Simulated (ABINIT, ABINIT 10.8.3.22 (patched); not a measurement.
**How slowly RPA converges: BP (P6_3mc)**

Wanted: RPA correlation energy of BP (P6_3mc), with cost.

Calculated with ABINIT 10.8.3.22 (patched build); LDA and many-body steps on it, plane waves.

### 1. Starting point

Symmetry: P6_3mc, No. 186, hexagonal system. The conventional cell has a = 3.188 Å, b = 3.188 Å, c = 5.290 Å, α = 90.00°, β = 90.00°, γ = 120.00°. Nearest to B lie 4 P at 1.96 to 1.98 Å. Nearest to P lie 4 B at 1.96 to 1.98 Å. Farther neighbours are not listed.

The cell and positions are those that the Materials Project relaxed with its own functionals (PBE, PBE+U or r2SCAN), kept fixed. This is not the form that BP usually takes at ambient conditions.

### 2. Empty states on the mesh, 3×3×2 mesh, 222 bands

This step: ABINIT 10.8.3.22 (patched build); DFT, LDA, plane waves, norm-conserving pseudopotentials.

The sums over transitions need many empty states on a uniform mesh; this step solves for them.

Contents of run.abi:

```
acell 3*1.0 Angstrom
rprim 
  3.188315636131 0.000000000018 0.000000000000
  -1.594157818081 2.761162336164 0.000000000000
  0.000000000000 0.000000000000 5.290073530000
ntypat 2
znucl 5 15
natom 4
typat 1 1 2 2
xred 
  0.666666666667 0.333333333333 0.500407340000
  0.333333333333 0.666666666667 0.000407340000
  0.666666666667 0.333333333333 0.874592660000
  0.333333333333 0.666666666667 0.374592660000
pp_dirpath "pseudos"
pseudos "B.upf, P.upf"
ecut 34
ngkpt 3 3 2
nshiftk 1
shiftk 0 0 0
kptopt 1
chksymbreak 0
iscf -2
irdden 1
istwfk *1
nband 222
nbdbuf 20
tolwfr 1e-09
nstep 60
prtvol 0
indata_prefix "in"
outdata_prefix "out"
tmpdata_prefix "tmp"
```

Started as:

```bash
> abinit run.abi > log
```

Numbers of over 12 decimals in the logs are rounded to 6 here.

What it wrote:

```text
.Version 10.8.3.22 of ABINIT. v10.8.2 released Aug 2026.

 Symmetries : space group P6_3 m c (#186); Bravais hP (primitive hexag.)
[... echo of the input left out ...]
== DATASET  1 ==================================================================
-   mpi_nproc: 1, omp_nthreads: -1 (-1 if OMP is not activated)

--- !DatasetInfo
iteration_state: {dtset: 1, }
dimensions: {natom: 4, nkpt: 6, mband: 222, nsppol: 1, nspinor: 1, nspden: 1, mpw: 2994, }
cutoff_energies: {ecut:  34.0, pawecutdg:  -1.0, }
electrons: {nelect:   1.60000000E+01, charge:   0.00000000E+00, occopt:   1.00000000E+00, tsmear:   1.00000000E-02, }

 Real(R)+Recip(G) space primitive vectors, cartesian coordinates (Bohr,Bohr^-1):
 R(1)=  6.0250434  0.0000000  0.0000000  G(1)=  0.1659739  0.0958251  0.0000000
 R(2)= -3.0125217  5.2178406  0.0000000  G(2)=  0.0000000  0.1916502  0.0000000
 R(3)=  0.0000000  0.0000000  9.9967902  G(3)=  0.0000000  0.0000000  0.1000321
 Unit cell volume ucvol=  3.1427625E+02 bohr^3
 Angles (23,13,12)=  9.00000000E+01  9.00000000E+01  1.20000000E+02 degrees

 getcut: wavevector=  0.0000  0.0000  0.0000  ngfft=  32  32  54
         ecut(hartree)=     34.000   => boxcut(ratio)=   2.02342

--- Pseudopotential description ------------------------------------------------
- B Generated using ONCVPSP code by D. R. Hamann
-  5.00000   3.00000  180309                  znucl, zion, pspdat
12 -1012 1 -1 1498                            pspcod,pspxc,lmax,lloc,mmax
     nproj     2     2     0
  pspatm : epsatm=    3.19369156
         --- l  ekb(1:nproj) -->
             0    8.437831    1.245441
             1   -3.670611   -0.766497
 pspatm: atomic psp has been read  and splines computed

- P Generated using ONCVPSP code by D. R. Hamann
- 15.00000   5.00000  180309                  znucl, zion, pspdat
12 -1012 2 -1 1298                            pspcod,pspxc,lmax,lloc,mmax
     nproj     2     2     2
  pspatm : epsatm=    7.03163270
         --- l  ekb(1:nproj) -->
             0    6.795192    1.078292
[...]
pspatm: atomic psp has been read  and splines computed

--------------------------------------------------------------------------------

================================================================================
 prteigrs : about to open file out_EIG
 Non-SCF case, kpt    1 (  0.00000  0.00000  0.00000), residuals and eigenvalues=
  3.36E-10  8.13E-10  4.91E-10  1.89E-10  7.33E-10  1.88E-10  1.55E-10  2.68E-10
  2.38E-10  8.02E-10  1.94E-10  2.67E-10  1.63E-10  3.27E-10  4.38E-10  1.73E-10
  3.18E-10  3.20E-10  2.23E-10  2.95E-10  1.43E-10  2.86E-10  4.45E-10  1.79E-10
[...]
9.83E-07  7.37E-06  5.63E-06  1.66E-05  4.38E-04  8.10E-05
 -2.9922E-01 -1.8008E-01 -6.4217E-02  2.0195E-01  2.0195E-01  2.6336E-01
  2.7940E-01  2.7940E-01  3.7971E-01  3.7971E-01  3.9606E-01  3.9734E-01
[...]
5.4467E+00  5.4467E+00  5.4749E+00  5.4920E+00  5.4923E+00  5.4974E+00
 prteigrs : prtvol=0 or 1, do not print more k-points.

--- !ResultsGS
iteration_state: {dtset: 1, }
comment   : Summary of ground state results
lattice_vectors:
- [  6.0250434,   0.0000000,   0.0000000, ]
- [ -3.0125217,   5.2178406,   0.0000000, ]
- [  0.0000000,   0.0000000,   9.9967902, ]
lattice_lengths: [   6.02504,    6.02504,    9.99679, ]
lattice_angles: [ 90.000,  90.000, 120.000, ] # degrees, (23, 13, 12)
lattice_volume:   3.1427625E+02
convergence: {deltae:  0.000E+00, res2:  0.000E+00, residm:  9.973E-10, diffor:  0.000E+00, }
etotal    :  -1.98888109E+01
entropy   :   0.00000000E+00
fermie    :   2.79400463E-01
cartesian_stress_tensor: null
pressure_GPa: null
xred      :
- [  6.6667E-01,   3.3333E-01,   5.0041E-01,  B]
- [  3.3333E-01,   6.6667E-01,   4.0734E-04,  B]
- [  6.6667E-01,   3.3333E-01,   8.7459E-01,  P]
- [  3.3333E-01,   6.6667E-01,   3.7459E-01,  P]
cartesian_forces: null
force_length_stats: {min: null, max: null, mean: null, }

 Integrated electronic density in atomic spheres:
 ------------------------------------------------
 Atom  Sphere_radius  Integrated_density
[...]
================================================================================

 ----iterations are completed or convergence reached----

 Mean square residual over all n,k,spin=   41.379E-11; max=  99.729E-11
 reduced coordinates (array xred) for    4 atoms
[...]
0.666666666667      0.333333333333      0.874592660000
       0.333333333333      0.666666666667      0.374592660000

 cartesian coordinates (angstrom) at end:
    1      1.594158     0.920387     2.647192
    2     -1.033e-11     1.840775     0.00215486
    3      1.594158     0.920387     4.626659
    4     -1.033e-11     1.840775     1.981623
 length scales=  1.889726125908  1.889726125908  1.889726125908 bohr
              =  1.000000000000  1.000000000000  1.000000000000 angstroms
 prteigrs : about to open file out_EIG
 Eigenvalues (hartree) for nkpt=   6  k points:
 kpt#   1, nband=222, wtk=  0.05556, kpt=  0.0000  0.0000  0.0000 (reduced coord)
[...]
5.19826    5.25430    5.25430    5.27025    5.29402    5.29799    5.29799    5.36328
   5.36328    5.39509    5.39509    5.40045    5.41009    5.42570    5.42571    5.42608
   5.44674    5.44674    5.47494    5.49202    5.49231    5.49743
 prteigrs : prtvol=0 or 1, do not print more k-points.

== END DATASET(S) ==============================================================
================================================================================

 -outvars: echo values of variables after computation  --------
            nband         222
             nkpt           6
          spgroup         186
 [... the other variables as echoed above ...]

 Calculation completed.
```

Run time: 2.5 min. Hardware: 1 MPI rank of Arm Neoverse V1, shared host; peak memory 0.13 GiB.

Numbers from this step:

```yaml
gap: 0.9249 eV
k_of_the_valence_top: 0, 0, 0
k_of_the_conduction_bottom: 0.3333, 0.3333, 0
least_direct_gap: 2.730 eV
k_points_computed: 6
lowest_point_of_the_top_converged_band_above_the_valence_top: 132.7249 eV
```

On this mesh the gap is 0.925 eV.

The density comes from a self-consistent run that is not shown.

### 3. RPA energy: 3×3×2 mesh, 39 bands, screening to 54.4 eV

The RPA dielectric matrix is built and inverted for each q.

This step: RPA screening on LDA, plane waves, norm-conserving pseudopotentials.

run.abi: that of step 2 with these lines changed.

```diff
@@ -22,10 +22,15 @@
 chksymbreak 0
-iscf -2
-irdden 1
 istwfk *1
-nband 222
-nbdbuf 20
-tolwfr 1e-09
-nstep 60
-prtvol 0
+occopt 1
+irdwfk 1
+optdriver 3
+nband 39
+ecuteps 2
+inclvkb 2
+awtr 1
+symchi 1
+gwcalctyp 1
+nfreqre 0
+nfreqim 8
+gwrpacorr 1
 indata_prefix "in"
```

Started as:

```bash
> abinit run.abi > log
```

What it wrote:

```text
.Version 10.8.3.22 of ABINIT. v10.8.2 released Aug 2026.

 Symmetries : space group P6_3 m c (#186); Bravais hP (primitive hexag.)
[... echo of the input left out ...]
== DATASET  1 ==================================================================
-   mpi_nproc: 1, omp_nthreads: -1 (-1 if OMP is not activated)

--- !DatasetInfo
iteration_state: {dtset: 1, }
dimensions: {natom: 4, nkpt: 6, mband: 39, nsppol: 1, nspinor: 1, nspden: 1, mpw: 2994, }
cutoff_energies: {ecut:  34.0, pawecutdg:  -1.0, }
electrons: {nelect:   1.60000000E+01, charge:   0.00000000E+00, occopt:   1.00000000E+00, tsmear:   1.00000000E-02, }

 SCREENING: Calculation of the susceptibility and dielectric matrices

 Based on a program developped by R.W. Godby, V. Olevano, G. Onida, and L. Reining.
 Incorporated in ABINIT by V. Olevano, G.-M. Rignanese, and M. Torrent.
.Using double precision arithmetic ; gwpc =  8

[... cell and pseudopotentials left out ...]
--------------------------------------------------------------------------------

 ==== K-mesh for the wavefunctions ====
 Number of points in the irreducible wedge :     6
[... list of points left out ...]
 Together with 12 symmetry operations and time-reversal symmetry
 yields    18 points in the full Brillouin Zone.

 ==== Q-mesh for the screening function ====
 Number of points in the irreducible wedge :     6
[... list of points left out ...]
 Together with 12 symmetry operations and time-reversal symmetry
 yields    18 points in the full Brillouin Zone.

 setmesh: FFT mesh size selected  =    18x   18x   36
          total number of points  =        11664

 vcoul_init : cutoff-mode = AUXILIARY_FUNCTION
 q-points for optical limit:   1
     1)      0.000010    0.000020    0.000030

- screening: taking advantage of time-reversal symmetry
- Maximum band index for partially occupied states nbvw = 8
- Remaining bands to be divided among processors   nbcw = 31
- Number of bands treated by each node ~31

 Number of electrons calculated from density =   16.0000; Expected =   16.0000
 average of density, n =  0.050911
 r_s =    1.6738
 omega_plasma =   21.7651 [eV]

 calculating chi0 at frequencies [eV] :
  1    0.000000E+00    0.000000E+00
  2    0.000000E+00    1.343289E+03
  3    0.000000E+00    2.404413E+02
[...]
8    0.000000E+00    3.079585E+00
  9    0.000000E+00    5.512287E-01

--------------------------------------------------------------------------------
  q-point number  1        q = ( 0.000000, 0.000000, 0.000000) [r.l.u.]
--------------------------------------------------------------------------------
[... chi0 elements left out ...]
  [... further frequencies ...]

 For q-point:  0.000010 0.000020 0.000030
  dielectric constant =  13.5589
  dielectric constant without local fields =  14.2781

  Average fulfillment of the sum rule on Im[epsilon] for q-point    1 :     61.33  [%]
[... wings left out ...]
  q-point number  2        q = ( 0.333333, 0.000000, 0.000000) [r.l.u.]
--------------------------------------------------------------------------------
[... chi0 elements left out ...]
  [... further frequencies ...]

  Average fulfillment of the sum rule on Im[epsilon] for q-point    2 :     71.50  [%]

 [... 4 further q-points ...]
```

It took 6.1 s on 1 MPI rank; peak memory 0.11 GiB.

Numbers from this step:

| Property | Result |
| --- | --- |
| ε∞ with local fields, on this mesh, along the program's q direction | 13.56 |
| the same without local fields | 14.28 |
| plasma frequency | 21.77 eV |
| plane waves in the screening matrix | 37 |
| RPA correlation energy | -14.81 eV |

Local fields lower ε∞ by 5 %. On a Γ-centred mesh this coarse the value itself is usually too large, while a short band sum pulls it down.

### 4. RPA energy: 3×3×2 mesh, 76 bands, screening to 89.8 eV

run.abi: that of step 3 with these lines changed.

```diff
@@ -26,4 +26,4 @@
 optdriver 3
-nband 39
-ecuteps 2
+nband 76
+ecuteps 3.3
 inclvkb 2
```

Started as:

```bash
> abinit run.abi > log
```

What it wrote:

```text
.Version 10.8.3.22 of ABINIT. v10.8.2 released Aug 2026.

 Symmetries : space group P6_3 m c (#186); Bravais hP (primitive hexag.)
[... echo of the input left out ...]
== DATASET  1 ==================================================================
-   mpi_nproc: 1, omp_nthreads: -1 (-1 if OMP is not activated)

--- !DatasetInfo
iteration_state: {dtset: 1, }
dimensions: {natom: 4, nkpt: 6, mband: 76, nsppol: 1, nspinor: 1, nspden: 1, mpw: 2994, }
cutoff_energies: {ecut:  34.0, pawecutdg:  -1.0, }
electrons: {nelect:   1.60000000E+01, charge:   0.00000000E+00, occopt:   1.00000000E+00, tsmear:   1.00000000E-02, }

 SCREENING: Calculation of the susceptibility and dielectric matrices

 Based on a program developped by R.W. Godby, V. Olevano, G. Onida, and L. Reining.
 Incorporated in ABINIT by V. Olevano, G.-M. Rignanese, and M. Torrent.
.Using double precision arithmetic ; gwpc =  8

[... cell and pseudopotentials left out ...]
--------------------------------------------------------------------------------

 ==== K-mesh for the wavefunctions ====
 Number of points in the irreducible wedge :     6
[...]
- Number of bands treated by each node ~68

 Number of electrons calculated from density =   16.0000; Expected =   16.0000
 average of density, n =  0.050911
 r_s =    1.6738
 omega_plasma =   21.7651 [eV]

 calculating chi0 at frequencies [eV] :
  1    0.000000E+00    0.000000E+00
  2    0.000000E+00    1.343289E+03
  3    0.000000E+00    2.404413E+02
[...]
8    0.000000E+00    3.079585E+00
  9    0.000000E+00    5.512287E-01

--------------------------------------------------------------------------------
  q-point number  1        q = ( 0.000000, 0.000000, 0.000000) [r.l.u.]
--------------------------------------------------------------------------------
[... chi0 elements left out ...]
  [... further frequencies ...]

 For q-point:  0.000010 0.000020 0.000030
  dielectric constant =  13.0068
  dielectric constant without local fields =  14.2863

  Average fulfillment of the sum rule on Im[epsilon] for q-point    1 :     78.69  [%]
[... wings left out ...]
  q-point number  2        q = ( 0.333333, 0.000000, 0.000000) [r.l.u.]
--------------------------------------------------------------------------------
[... chi0 elements left out ...]
  [... further frequencies ...]

  Average fulfillment of the sum rule on Im[epsilon] for q-point    2 :     82.93  [%]

 [... 4 further q-points ...]
```

Elapsed: 14 s, on 1 MPI rank; peak memory 0.16 GiB.

This step gave:

```
ε∞ with local fields, on this mesh, along the program's q direction : 13.01
the same without local fields                                       : 14.29
plasma frequency                                                    : 21.77 eV
plane waves in the screening matrix                                 : 99
RPA correlation energy                                              : -20.33 eV
```

### 5. RPA energy: 3×3×2 mesh, 134 bands, screening to 136.1 eV

run.abi: that of step 4 with these lines changed.

```diff
@@ -26,4 +26,4 @@
 optdriver 3
-nband 76
-ecuteps 3.3
+nband 134
+ecuteps 5
 inclvkb 2
```

Started as:

```bash
> abinit run.abi > log
```

What it wrote:

```text
.Version 10.8.3.22 of ABINIT. v10.8.2 released Aug 2026.

 Symmetries : space group P6_3 m c (#186); Bravais hP (primitive hexag.)
[... echo of the input left out ...]
== DATASET  1 ==================================================================
-   mpi_nproc: 1, omp_nthreads: -1 (-1 if OMP is not activated)

--- !DatasetInfo
iteration_state: {dtset: 1, }
dimensions: {natom: 4, nkpt: 6, mband: 134, nsppol: 1, nspinor: 1, nspden: 1, mpw: 2994, }
cutoff_energies: {ecut:  34.0, pawecutdg:  -1.0, }
[...]
[... chi0 elements left out ...]
  [... further frequencies ...]

 For q-point:  0.000010 0.000020 0.000030
  dielectric constant =  12.9590
  dielectric constant without local fields =  14.2878

  Average fulfillment of the sum rule on Im[epsilon] for q-point    1 :     88.41  [%]
[... wings left out ...]
  q-point number  2        q = ( 0.333333, 0.000000, 0.000000) [r.l.u.]
--------------------------------------------------------------------------------
[... chi0 elements left out ...]
  [... further frequencies ...]

  Average fulfillment of the sum rule on Im[epsilon] for q-point    2 :     90.38  [%]

 [... 4 further q-points ...]
```

It took 35 s on 1 MPI rank; peak memory 0.29 GiB.

Numbers from this step:

```
ε∞ with local fields, on this mesh, along the program's q direction : 12.96
the same without local fields                                       : 14.29
plasma frequency                                                    : 21.77 eV
plane waves in the screening matrix                                 : 149
RPA correlation energy                                              : -22.82 eV
```

### 6. RPA energy: 3×3×2 mesh, 202 bands, screening to 179.6 eV

run.abi: that of step 5 with these lines changed.

```diff
@@ -26,4 +26,4 @@
 optdriver 3
-nband 134
-ecuteps 5
+nband 202
+ecuteps 6.6
 inclvkb 2
```

Started as:

```bash
> abinit run.abi > log
```

What it wrote:

```text
.Version 10.8.3.22 of ABINIT. v10.8.2 released Aug 2026.

 Symmetries : space group P6_3 m c (#186); Bravais hP (primitive hexag.)
[... echo of the input left out ...]
== DATASET  1 ==================================================================
-   mpi_nproc: 1, omp_nthreads: -1 (-1 if OMP is not activated)

--- !DatasetInfo
iteration_state: {dtset: 1, }
dimensions: {natom: 4, nkpt: 6, mband: 202, nsppol: 1, nspinor: 1, nspden: 1, mpw: 2994, }
cutoff_energies: {ecut:  34.0, pawecutdg:  -1.0, }
[...]
[... chi0 elements left out ...]
  [... further frequencies ...]

 For q-point:  0.000010 0.000020 0.000030
  dielectric constant =  12.9466
  dielectric constant without local fields =  14.2882

  Average fulfillment of the sum rule on Im[epsilon] for q-point    1 :     92.34  [%]
[... wings left out ...]
  q-point number  2        q = ( 0.333333, 0.000000, 0.000000) [r.l.u.]
--------------------------------------------------------------------------------
[... chi0 elements left out ...]
  [... further frequencies ...]

  Average fulfillment of the sum rule on Im[epsilon] for q-point    2 :     93.27  [%]

 [... 4 further q-points ...]
```

The job ended after 91 s (1 MPI rank; peak memory 0.42 GiB).

Numbers from this step:

| Item | Value |
| --- | --- |
| ε∞ with local fields, on this mesh, along the program's q direction | 12.95 |
| the same without local fields | 14.29 |
| plasma frequency | 21.77 eV |
| plane waves in the screening matrix | 251 |
| RPA correlation energy | -24.16 eV |

### 7. RPA energy: 3×3×2 mesh, 76 bands, screening to 136.1 eV, 4 frequencies

run.abi: that of step 6 with these lines changed.

```diff
@@ -26,4 +26,4 @@
 optdriver 3
-nband 202
-ecuteps 6.6
+nband 76
+ecuteps 5
 inclvkb 2
@@ -33,3 +33,3 @@
 nfreqre 0
-nfreqim 8
+nfreqim 4
 gwrpacorr 1
```

Started as:

```bash
> abinit run.abi > log
```

What it wrote:

```text
.Version 10.8.3.22 of ABINIT. v10.8.2 released Aug 2026.

 Symmetries : space group P6_3 m c (#186); Bravais hP (primitive hexag.)
[... echo of the input left out ...]
== DATASET  1 ==================================================================
-   mpi_nproc: 1, omp_nthreads: -1 (-1 if OMP is not activated)

--- !DatasetInfo
iteration_state: {dtset: 1, }
dimensions: {natom: 4, nkpt: 6, mband: 76, nsppol: 1, nspinor: 1, nspden: 1, mpw: 2994, }
cutoff_energies: {ecut:  34.0, pawecutdg:  -1.0, }
[...]
[... chi0 elements left out ...]
  [... further frequencies ...]

 For q-point:  0.000010 0.000020 0.000030
  dielectric constant =  12.9413
  dielectric constant without local fields =  14.2863

  Average fulfillment of the sum rule on Im[epsilon] for q-point    1 :     77.69  [%]
[... wings left out ...]
  q-point number  2        q = ( 0.333333, 0.000000, 0.000000) [r.l.u.]
--------------------------------------------------------------------------------
[... chi0 elements left out ...]
  [... further frequencies ...]

  Average fulfillment of the sum rule on Im[epsilon] for q-point    2 :     82.14  [%]

 [... 4 further q-points ...]
```

Wall time 17 s (1 MPI rank); peak memory 0.2 GiB.

This step gave:

* ε∞ with local fields, on this mesh, along the program's q direction: 12.94
* the same without local fields: 14.29
* plasma frequency: 21.77 eV
* plane waves in the screening matrix: 149
* RPA correlation energy: -20.83 eV

### 8. The rungs together

Times are wall times on 1 MPI rank of Arm Neoverse V1, shared host, good to a factor of about two.

```csv
bands,cutoff (eV),plane waves,frequencies,E_c (eV/atom),time
39,54.4,37,8,-3.703,6.1 s
76,89.8,99,8,-5.082,14 s
134,136.1,149,8,-5.706,35 s
202,179.6,251,8,-6.039,91 s
76,136.1,149,4,-5.208,17 s
```

### 9. Outcome

| Quantity | Value |
| --- | --- |
| 3×3×2 mesh, 39 bands, screening to 54.4 eV | -3.703 eV/atom |
| 3×3×2 mesh, 76 bands, screening to 89.8 eV | -5.082 eV/atom |
| 3×3×2 mesh, 134 bands, screening to 136.1 eV | -5.706 eV/atom |
| 3×3×2 mesh, 202 bands, screening to 179.6 eV | -6.039 eV/atom |
| limit by the two highest rungs | -6.68 eV/atom |

**Reading.** Rows off the diagonal of bands and cutoff are checks and stay out of the ladder. The energy is still falling: −0.333 eV/atom over the last rung. A line in cutoff^(−3/2) puts the limit near -6.68 eV/atom, 11 % beyond the top rung; the pair below gives -6.43, so the estimate is rough. The value holds the valence electrons of these pseudopotentials alone, on one mesh; differences between structures converge far faster than the total.

[Paths, hosts, dates, memory and timing lines, banners, echoed tables and standing remarks are left out of the program output.]

[Logs are printed without paths, hosts, clocks, repeated set-up lines and the standing remarks that a program may print on its own settings, such as how far it seeks lower states.]

[Runs of the session that timed out or met a known fault of the program may be left out.]

[Hosts, paths, dates, database ids (printed as entryN), source tags and the programs' standing remarks are cut or masked in the printed files.]

[G0W0 gaps are taken among the corrected bands and points alone; a level outside them can change the order at an edge.]

[Where the unnamed code stands beside ABINIT at settings called matched, ABINIT's density can come from a denser mesh and the files from another edition; pairs whose starting gaps differed by over 0.03 eV were left out, so agreement reads better than it is.]
